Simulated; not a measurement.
# CrN in F-43m, not its usual structure: which magnetic order is lowest

Does CrN in F-43m, not its usual structure prefer parallel or opposed moments?

Program: an electronic-structure code. Level of theory: LDA with U = 2.1 eV on Cr d; plane-wave spin-polarised DFT, collinear, default PAW files, self-consistent single point. Results are calculated unless marked as measured.

## 1. The structure

The structure is cubic, space group F-43m (No. 216). Conventional cell: a = 4.400 Å, b = 4.400 Å, c = 4.400 Å, α = 90.00°, β = 90.00°, γ = 90.00°. Nearest to Cr lie 4 N at 1.91 Å. N has 4 Cr at 1.91 Å nearest. Farther neighbours and most contacts between anions are not listed.

## 2. Run 1 (ferro +)

The density is converged from the given moments; the state reached depends on that start.

All moments start parallel, the simplest order.

Contents of input.yaml:

```yaml
crystal:
  lattice:
    - [0.0, 2.19985822, 2.19985822]
    - [2.19985822, 0.0, 2.19985822]
    - [2.19985822, 2.19985822, 0.0]
  atoms:
    - { symbol: Cr, position: [0.25, 0.25, 0.25], spin: 3.0 }
    - { symbol: "N", position: [0.0, 0.0, 0.0] }
magnetization:
  spin_polarized: true
kpoints:
  mp_grid: { grid: [12, 12, 12] }
hamiltonian:
  xc: lda
  hubbard: { sites: [{ species: Cr, l: d, u_eff: 2.1 }] }
scf:
  occupations: { method: fermi_dirac, width: 0.02 }
checkpoint:
  write: ground.run
  compress: false
  write_wavefunctions: false
  write_every: 100000
```

Command:

```console
dft run input.yaml --threads 2 --pin off --max-ram 5120MiB --backend cpu --events-out ev --progress --plain --runs-dir out
```

Numbers of over 12 decimals in the logs are rounded to 6 here.

The log of the run:

```text
Cr: projections on atomic orbitals take those of the free atom [Ne] 3s2 3p6 3d5 4s1, of charge +0.00 (hamiltonian.pseudopotentials.projection_atoms); the dataset's partial waves leave at most 7.0e-7 of an orbital's norm unspanned inside its sphere
N: projections on atomic orbitals take those of the free atom [He] 2s2 2p3, of charge +0.00 (hamiltonian.pseudopotentials.projection_atoms); the dataset's partial waves leave at most 9.3e-9 of an orbital's norm unspanned inside its sphere
Engine: dft, aarch64-unknown-linux-gnu
Pseudopotentials: kind: paw
Pseudopotential: Cr, paw, valence charge 14, recommended cutoff 420 eV (normal), Cr.paw
Pseudopotential: N, paw, valence charge 5, recommended cutoff 420 eV (normal), N.paw
Functional definition: SPW92
  exchange = slater_x
  correlation = pw_c
Crystal: 2 atoms, lattice volume = 21.292 Å³
Basis set: ecut = 420 eV, 411 PW (Γ)
Bands: 15, of which v1, the nominal top of the filled ones, is band 10 counted from 1 (9 counted from 0)
Symmetry: 24 space group operations
Space group: F-43m (ITA 216), of the structure as read, at distance tolerance 2.8e-5 Å
Magnetic group: BNS 216.74 (UNI 1576), of the structure as read, at distance tolerance 2.8e-5 Å
k-points: 72 of 1728 (time reversal used)
Non-local potential: Cr, projectors of the file, l = 0: 3, l = 1: 2, l = 2: 3, l = 3: 1
Non-local potential: N, projectors of the file, l = 0: 2, l = 1: 2, l = 2: 1
PAW form: soft (Blöchl's): semilocal exchange-correlation on the pseudo side does not see the compensation charge
PAW frozen core: Cr, regenerated for the run's functional, and the local potential with it (the file was generated under x = pbe(κ = 0.804, μ = 0.219515), c = pbe(β = 0.066725))
PAW frozen core: N, regenerated for the run's functional, and the local potential with it (the file was generated under x = pbe(κ = 0.804, μ = 0.219515), c = pbe(β = 0.066725))
PAW one-centre angular grid: Cr, 590 points (default); XC on 64 Gauss nodes
PAW one-centre angular grid: N, 110 points (default); XC on 64 Gauss nodes
Initial density: superposition of atomic densities (chi_scale 0.1, normalization cell, long waves kept (reshape's long-wave potential 0.00 eV rms))
Starting moments: Σ|m| = 3 μB on 1 of 2 sites
Initial wavefunctions: pseudopotential atomic-orbital guess
Functional: x = slater, c = lda
SCF iter   1: F=—  HF=-3696.730013 eV  |F-HF|=—  |Δ(HF+E_count)|=         —  Δρ=1.25e-1 (↑1.25e-1 ↓6.96e-2)  dr2=6.18e0  dr2_m=6.95e-1  M=2.530 μB ∫|m|=2.705 μB  β_m=0.30  ethr=3.10e-3  ⟨swp⟩=3.7  Hψ=9438  notcnv=0
preconditioner: auto → none  [metal: Δε(μ)=0.024 eV  Ē_g=11.787 eV  σ=0.020 eV  W_gap=0.27  n_scr=8 (ndim 8)  ℏωp=26.7 eV  f_vac=0.000  D(μ)=0.93/eV (n_scr^D=8)  sad-step TF]
SCF iter   2: F=—  HF=-3695.903766 eV  |F-HF|=—  |Δ(HF+E_count)|=   8.26e-1  Δρ=5.10e-2 (↑5.10e-2 ↓3.94e-2)  dr2=7.07e-1  dr2_m=2.54e-1  M=2.443 μB ∫|m|=2.741 μB  β_m=0.30  ethr=3.10e-3  ⟨swp⟩=3.0  Hψ=5198  notcnv=0  defer=133
SCF iter   3: F=—  HF=-3695.869679 eV  |F-HF|=—  |Δ(HF+E_count)|=   3.41e-2  Δρ=2.99e-2 (↑2.81e-2 ↓2.99e-2)  dr2=5.89e-2  dr2_m=1.29e-1  M=2.377 μB ∫|m|=2.733 μB  β_m=0.30  ethr=3.10e-3  ⟨swp⟩=2.1  Hψ=3541  notcnv=0  defer=134
SCF iter   4: F=—  HF=-3695.897444 eV  |F-HF|=—  |Δ(HF+E_count)|=   2.78e-2  Δρ=2.51e-2 (↑2.51e-2 ↓1.82e-2)  dr2=1.81e-2  dr2_m=8.90e-2  M=2.350 μB ∫|m|=2.698 μB  β_m=0.30  ethr=3.10e-4  ⟨swp⟩=2.3  Hψ=3921  notcnv=0  defer=134
SCF iter   5: F=—  HF=-3695.927331 eV  |F-HF|=—  |Δ(HF+E_count)|=   2.99e-2  Δρ=1.70e-2 (↑1.43e-2 ↓1.70e-2)  dr2=1.12e-2  dr2_m=4.60e-2  M=2.324 μB ∫|m|=2.690 μB  β_m=0.30  ethr=9.51e-5  ⟨swp⟩=2.2  Hψ=3720  notcnv=0  defer=134
SCF iter   6: F=—  HF=-3695.944901 eV  |F-HF|=—  |Δ(HF+E_count)|=   1.76e-2  Δρ=1.36e-2 (↑1.36e-2 ↓1.27e-2)  dr2=1.51e-4  dr2_m=3.35e-2  M=2.296 μB ∫|m|=2.659 μB  β_m=0.30  ethr=5.88e-5  ⟨swp⟩=2.1  Hψ=3515  notcnv=0  defer=136
SCF iter   7: F=—  HF=-3695.956932 eV  |F-HF|=—  |Δ(HF+E_count)|=   1.20e-2  Δρ=1.06e-2 (↑9.05e-3 ↓1.06e-2)  dr2=6.07e-4  dr2_m=1.88e-2  M=2.287 μB ∫|m|=2.649 μB  β_m=0.30  ethr=7.95e-7  ⟨swp⟩=2.2  Hψ=4097  notcnv=0  defer=136
SCF iter   8: F=—  HF=-3695.963698 eV  |F-HF|=—  |Δ(HF+E_count)|=   6.77e-3  Δρ=8.12e-3 (↑8.12e-3 ↓7.70e-3)  dr2=2.49e-5  dr2_m=1.22e-2  M=2.279 μB ∫|m|=2.635 μB  β_m=0.30  ethr=7.95e-7  ⟨swp⟩=2.0  Hψ=3983  notcnv=0  defer=136
Mixer restart at iter 8: flushing history
spin-set hold released at iteration 8 (site moments contracting): the magnetisation degrees of freedom join the quasi-Newton model from the next iteration; the mixer history was flushed
SCF iter   9: F=—  HF=-3695.967917 eV  |F-HF|=—  |Δ(HF+E_count)|=   4.22e-3  Δρ=6.51e-3 (↑6.51e-3 ↓6.21e-3)  dr2=1.60e-5  dr2_m=7.89e-3  M=2.268 μB ∫|m|=2.623 μB  β_m=0.54  ethr=1.31e-7  ⟨swp⟩=2.1  Hψ=3733  notcnv=0  defer=136
SCF iter  10: F=—  HF=-3695.974931 eV  |F-HF|=—  |Δ(HF+E_count)|=   7.01e-3  Δρ=2.06e-3 (↑2.06e-3 ↓5.62e-4)  dr2=4.81e-4  dr2_m=3.30e-4  M=2.246 μB ∫|m|=2.581 μB  β_m=0.71  ethr=8.44e-8  ⟨swp⟩=2.5  Hψ=4317  notcnv=0  defer=136
SCF iter  11: F=—  HF=-3695.975448 eV  |F-HF|=—  |Δ(HF+E_count)|=   5.17e-4  Δρ=1.82e-3 (↑1.70e-3 ↓1.82e-3)  dr2=2.35e-3  dr2_m=6.02e-5  M=2.243 μB ∫|m|=2.575 μB  β_m=0.52  ethr=8.44e-8  ⟨swp⟩=3.1  Hψ=4633  notcnv=0  defer=136  recentre
SCF iter  12: F=—  HF=-3695.975036 eV  |F-HF|=—  |Δ(HF+E_count)|=   4.12e-4  Δρ=1.21e-3 (↑1.21e-3 ↓3.24e-4)  dr2=1.62e-4  dr2_m=1.13e-4  M=2.245 μB ∫|m|=2.575 μB  β_m=0.74  ethr=8.44e-8  ⟨swp⟩=2.9  Hψ=4548  notcnv=0  defer=136
SCF iter  13: F=—  HF=-3695.975082 eV  |F-HF|=—  |Δ(HF+E_count)|=   4.60e-5  Δρ=2.41e-4 (↑2.41e-4 ↓1.09e-4)  dr2=1.07e-5  dr2_m=4.31e-6  M=2.243 μB ∫|m|=2.568 μB  β_m=0.61  ethr=8.44e-8  ⟨swp⟩=2.0  Hψ=3810  notcnv=0  defer=136
SCF iter  14: F=—  HF=-3695.975083 eV  |F-HF|=—  |Δ(HF+E_count)|=   9.51e-7  Δρ=3.44e-5 (↑3.44e-5 ↓2.62e-5)  dr2=2.22e-8  dr2_m=1.74e-7  M=2.243 μB ∫|m|=2.567 μB  β_m=0.80  ethr=5.26e-10  ⟨swp⟩=1.6  Hψ=5491  notcnv=0
SCF iter  15: F=-3695.975083 eV  HF=-3695.975083 eV  |F-HF|=9.10e-10  |Δ(HF+E_count)|=   1.49e-7  Δρ=5.78e-6 (↑4.50e-6 ↓5.78e-6)  dr2=5.69e-9  dr2_m=3.76e-9  M=2.243 μB ∫|m|=2.566 μB  ethr=1.17e-10  ⟨swp⟩=2.4  Hψ=4228  notcnv=0
SCF 1 converged in 15 iterations: F = -3695.975083 eV  dr2 = 5.69e-9
  greatest PAW one-centre occupation: 1.000 electrons in one spin orbital (limit 2), on the Cr atom at site 0 (counted from 0), in its partial waves of l = 0
SCF converged after 15 iterations
Magnetization: 2.2427 μB (10.6214 up, 8.3786 down)
Absolute magnetization: 2.5663 μB (∫|ρ↑−ρ↓|, with the PAW one-centre terms)
Spin contamination: 0.0569 ħ² per cell (⟨S²⟩ above its minimum at these occupations)
Per-site moments (μB) at R_I (Å): [(1.883577, 0.785867), (-0.148280, 0.785867)]
Free energy (F): -3695.975083 eV
Harris-Foulkes:  -3695.975083 eV  (|F-HF|=9.10e-10)
Internal energy: -3695.974564 eV  (E = F + TS)
E sigma→0 (E₀):  -3695.974824 eV
Entropy (-TS):   -0.000518 eV (-0.259 meV/atom)
Fermi energy:    13.452331 eV
--- Per-component energies (eV) ---
  E_band       = -212.531410
  E_kinetic    = 471.461967
  E_local      = -1705.150674  (includes V_loc(G=0)·N_el)
  E_nonlocal   = 132.293720
  E_hartree    = 701.630601
  E_xc         = -196.794906
  E_vxc        = -252.143767  (∫ρ·V_xc dr)
  E_hubbard    = 1.825017  (on-site DFT+U / exact-exchange correction)
  E_vhub       = -1.364012  (the Hubbard potential's part of the band-sum identity)
  E_paw        = -1259.843450  (= ΣΔE_a)
  E_vpaw       = -260.888636  (= ΣTr[D̂ρ^β])
  E_aug_tail   = 0.000435  (compensation charges beyond the density's cutoff)
  E_ewald      = -1841.842444
  E_core_change = 0.445169  (= ΣΔE_core)
  E_smearing   = -0.000518  (= −TS)
  E_closure    = 0.000000  (closes the sum)
  Σ components = -3695.975083   (vs F -3695.975083, Δ=0.00e0)
Occupation matrices written to <dir>
```

The job ended after 5 s (2 threads of Arm Neoverse V1, shared host; peak memory 0.32 GiB; 9.5 s of CPU time).

In the SCF lines HF is the Harris–Foulkes energy and dr2 the Hartree energy of the density residual, in eV; the loop may stop once dr2 is under the threshold and the program's other checks hold. Hψ counts applications of the Hamiltonian.

Site moment by atom:

```csv
atom,site moment (μB)
Cr1,1.88
N2,-0.15
```

The run ends ferromagnetic, with moments up to 1.88 μB.

## 3. Run 2 (antiferro q=(0,0,1/2) +−)

Wavevectors q are in fractions of the reciprocal vectors of the first cell as typed.

Now an order with opposed moments, at the same cutoff and smearing.

To compare like with like, the orbital state of the lowest run so far is carried over.

This order needs a doubled cell of 4 atoms.

Contents of input.yaml:

```yaml
crystal:
  lattice:
    - [0.0, 2.19985822, 2.19985822]
    - [2.19985822, 0.0, 2.19985822]
    - [4.39971644, 4.39971644, 0.0]
  atoms:
    - { symbol: Cr, position: [0.25, 0.25, 0.125], spin: 3.0 }
    - { symbol: Cr, position: [0.25, 0.25, 0.625], spin: -3.0 }
    - { symbol: "N", position: [0.0, 0.0, 0.0] }
    - { symbol: "N", position: [0.0, 0.0, 0.5] }
magnetization:
  spin_polarized: true
kpoints:
  mp_grid: { grid: [12, 12, 6] }
hamiltonian:
  xc: lda
  hubbard:
    occupation_matrices:
      a0_more:
        matrix:
          - [0.918, 0.0, 0.0, 0.0, 0.0]
          - [0.0, 0.5827, 0.0, 0.0, 0.0]
          - [0.0, 0.0, 0.5827, 0.0, 0.0]
          - [0.0, 0.0, 0.0, 0.918, 0.0]
          - [0.0, 0.0, 0.0, 0.0, 0.5827]
      a0_less:
        matrix:
          - [0.1165, 0.0, 0.0, 0.0, 0.0]
          - [0.0, 0.3194, 0.0, 0.0, 0.0]
          - [0.0, 0.0, 0.3194, 0.0, 0.0]
          - [0.0, 0.0, 0.0, 0.1165, 0.0]
          - [0.0, 0.0, 0.0, 0.0, 0.3194]
    sites:
      - { site: 0, l: d, u_eff: 2.1, starting_ns: [{ spin: up, occupation_matrix: a0_more }, { spin: down, occupation_matrix: a0_less }] }
      - { site: 1, l: d, u_eff: 2.1, starting_ns: [{ spin: up, occupation_matrix: a0_less }, { spin: down, occupation_matrix: a0_more }] }
scf:
  occupations: { method: fermi_dirac, width: 0.02 }
  lower_state_search: "off"
checkpoint:
  write: ground.run
  compress: false
  write_wavefunctions: false
  write_every: 100000
```

The log of the run:

```text
[...]
Crystal: 4 atoms, lattice volume = 42.584 Å³
Basis set: ecut = 420 eV, 821 PW (Γ)
Bands: 27, of which v1, the nominal top of the filled ones, is band 19 counted from 1 (18 counted from 0)
Symmetry: 6 space group operations
[...]
k-points: 98 of 864 (time reversal used)
[...]
Starting moments: Σ|m| = 6 μB on 2 of 4 sites
Starting magnetic order: antiferromagnet; a translation exchanges its spin sublattices: spin-degenerate at every k-point
[...]
the translation (0, 0, 0.5) carries every atom to within crystal.symmetry.tolerance of an atom of its element with the starting moment reversed, but both spin channels are solved: the dense FFT box has an odd point count along it
SCF iter   1: F=—  HF=-7393.838596 eV  |F-HF|=—  |Δ(HF+E_count)|=         —  Δρ=1.12e-1 (↑1.12e-1 ↓1.12e-1)  dr2=1.35e1  dr2_m=1.98e0  M=-0.000 μB ∫|m|=4.870 μB  β_m=0.30  ethr=3.10e-3  ⟨swp⟩=3.4  Hψ=17997  notcnv=0
[...]
spin=Collinear: Kerker preconditioning applied to the charge; magnetization (m = ρ↑ − ρ↓) channel mixes plain (no charge-response kernel on spin).
SCF iter   2: F=—  HF=-7391.836324 eV  |F-HF|=—  |Δ(HF+E_count)|=    2.00e0  Δρ=4.95e-2 (↑4.95e-2 ↓4.95e-2)  dr2=1.42e0  dr2_m=6.42e-1  M=-0.000 μB ∫|m|=5.038 μB  β_m=0.30  ethr=3.10e-3  ⟨swp⟩=2.0  Hψ=10858  notcnv=0  defer=320
[...]
SCF iter  16: F=-7391.788904 eV  HF=-7391.788904 eV  |F-HF|=9.46e-11  |Δ(HF+E_count)|=  1.01e-10  Δρ=5.48e-7 (↑5.48e-7 ↓5.17e-7)  dr2=2.87e-10  dr2_m=4.56e-11  M=-0.000 μB ∫|m|=4.842 μB  ethr=7.29e-11  ⟨swp⟩=1.0  Hψ=12647  notcnv=0
SCF 1 converged in 16 iterations: F = -7391.788904 eV  dr2 = 2.87e-10
[...]
SCF converged after 16 iterations
an eigenvalue changed by more than its tolerance at an iteration that met the thresholds in force, so the SCF went on 1 time: the last check found none over its tolerance
Magnetization: -0.0000 μB (19.0000 up, 19.0000 down)
Absolute magnetization: 4.8430 μB (∫|ρ↑−ρ↓|, with the PAW one-centre terms)
[...]
Per-site moments (μB) at R_I (Å): [(1.806585, 0.785867), (-1.806585, 0.785867), (-0.100914, 0.785867), (0.100914, 0.785867)]
Free energy (F): -7391.788904 eV
[...]
Internal energy: -7391.786178 eV  (E = F + TS)
E sigma→0 (E₀):  -7391.787541 eV
Entropy (-TS):   -0.002726 eV (-0.681 meV/atom)
Fermi energy:    13.286310 eV
[...]
--- Specified on-site occupations, and those of the state reported ---
  electrons in the specified blocks: 9.5506 specified, 9.5553 found
  site 0 (l=d) ↓: largest change of an orbital's occupation 0.0314; electrons 1.1912 specified, 1.2416 found; spectral distance 0.0410
  site 1 (l=d) ↑: largest change of an orbital's occupation 0.0314; electrons 1.1912 specified, 1.2416 found; spectral distance 0.0410
[...]
Occupation matrices written to <dir>
```

The job ended after 23 s (2 threads; peak memory 0.52 GiB; 46 s of CPU time).

Site moment by atom:

```csv
atom,site moment (μB)
Cr1,1.81
Cr2,-1.81
N3,-0.10
N4,0.10
```

The run ends antiferromagnetic, with moments up to 1.81 μB, 40.3 meV an atom above the first run in free energy.

## 4. Start 3: antiferro q=(0,1/2,1/2) +−

A self-consistent run from these starting moments shows which magnetic state they lead to.

To compare like with like, the orbital state of the lowest run so far is carried over.

This order needs a doubled cell of 4 atoms.

This run holds the same structure in another cell (b 3.111 → 6.222 Å, c 6.222 → 5.389 Å, α 60.0 → 30.0°, β 60.0 → 54.7°).

input.yaml, the sections that differ from step 3:

```yaml
crystal:
  lattice:
    - [0.0, 2.19985822, 2.19985822]
    - [4.39971644, 0.0, 4.39971644]
    - [4.39971644, 2.19985822, 2.19985822]
  atoms:
    - { symbol: Cr, position: [0.25, 0.0, 0.25], spin: 3.0 }
    - { symbol: Cr, position: [0.25, 0.5, 0.25], spin: -3.0 }
    - { symbol: "N", position: [0.0, 0.0, 0.0] }
    - { symbol: "N", position: [0.0, 0.5, 0.0] }
kpoints:
  mp_grid: { grid: [12, 6, 12] }
# magnetization, hamiltonian, scf, checkpoint: as in step 3
```

The log of the run:

```text
[...]
Free energy (F): -7391.671246 eV
[...]
Internal energy: -7391.668482 eV  (E = F + TS)
E sigma→0 (E₀):  -7391.669864 eV
Entropy (-TS):   -0.002763 eV (-0.691 meV/atom)
Fermi energy:    13.296846 eV
[...]
--- Specified on-site occupations, and those of the state reported ---
  electrons in the specified blocks: 9.5506 specified, 9.5725 found
[...]
Occupation matrices written to <dir>
[key lines of the parts left out:]
SCF converged after 15 iterations
Magnetization: 0.0000 μB (19.0000 up, 19.0000 down)
```

Run time: 11 s. Hardware: 2 threads; peak memory 0.47 GiB; 22 s of CPU time.

Site moment by atom:

```csv
atom,site moment (μB)
Cr1,1.69
Cr2,-1.69
N3,0.00
N4,0.00
```

The run ends antiferromagnetic, with moments up to 1.69 μB, 69.7 meV an atom above the first run in free energy.

## 5. Energies of the orders

Lowest of the starts tried; no proof of the ground state. Ranking, by row:

```csv
typed order,final state,order kept,energy over the lowest (meV an atom),energy (meV a magnetic atom),largest moment (μB),net moment (μB a cell),atoms
ferro +,ferromagnetic,yes,0,0,1.884,2.243,2
"antiferro q=(0,0,1/2) +-",antiferromagnetic,yes,40.32,80.63,1.807,0,4
"antiferro q=(0,1/2,1/2) +-",antiferromagnetic,yes,69.73,139.5,1.691,0,4
```

## 6. Do the couplings give these energies?

Couplings from a run on the lowest state (constrained moments), the nearest shells, then any above a tenth of the largest J:

```csv
pair,distance (Å),mean J (meV),range within the shell (meV)
Cr–Cr,3.11,8.36,0
Cr–Cr,4.40,1.16,0
Cr–Cr,5.39,-1.60,0
Cr–Cr,6.22,-0.0494,0
Cr–Cr,6.96,-0.229,0
Cr–Cr,7.62,-0.831,0
Cr–Cr,8.23,0.358,0
Cr–Cr,8.80,-0.755,0
```

With E = −Σ J e·e over ordered pairs, summed pair by pair out to 10.78 Å, the orders cost (meV a magnetic atom):

```csv
typed order,self-consistent,from the couplings
ferro +,0.0,0.0
"antiferro q=(0,0,1/2) +-",80.6,90.8
"antiferro q=(0,1/2,1/2) +-",139.5,129.6
```

## 7. Outcome

```json
{
  "lowest state found": "ferromagnetic (typed ferro +)",
  "largest site moment in that state": "1.88 μB",
  "net moment a cell in that state": "2.24 μB",
  "next state": "antiferromagnetic, 80.6 meV a magnetic atom higher"
}
```

**Reading.** Of the runs that finished, the ferromagnetic state from the start «ferro +» lies lowest, with moments up to 1.88 μB, 81 meV a magnetic atom below the next, an antiferromagnetic state. The couplings rank the orders as the self-consistent runs do; the largest miss is 10.2 meV, on an order at 80.6 meV.

Caveats: Only free energies at a smearing of 0.02 eV are compared; with states at the Fermi level the differences shift at zero width. Only 3 distinct collinear end states were compared; further patterns, canted and longer-period orders are not in the ranking. The cell is a computed entry of a database, at its computed volume; whether it is the phase that this substance takes at low temperature was not checked, so the results belong to this structure alone.

[Logs and program files are shortened in this print: banners, set-up blocks, solver, clock and traceback lines can be left out without a mark of their own.]

[Logs are printed without paths, hosts, clocks, repeated set-up lines and the standing remarks that a program may print on its own settings, such as how far it seeks lower states.]

[Hosts, paths, dates, database ids (printed as entryN), source tags and the programs' standing remarks are cut or masked in the printed files.]

[Where a cell is said to come from a database of computed structures, the database is the Materials Project.]
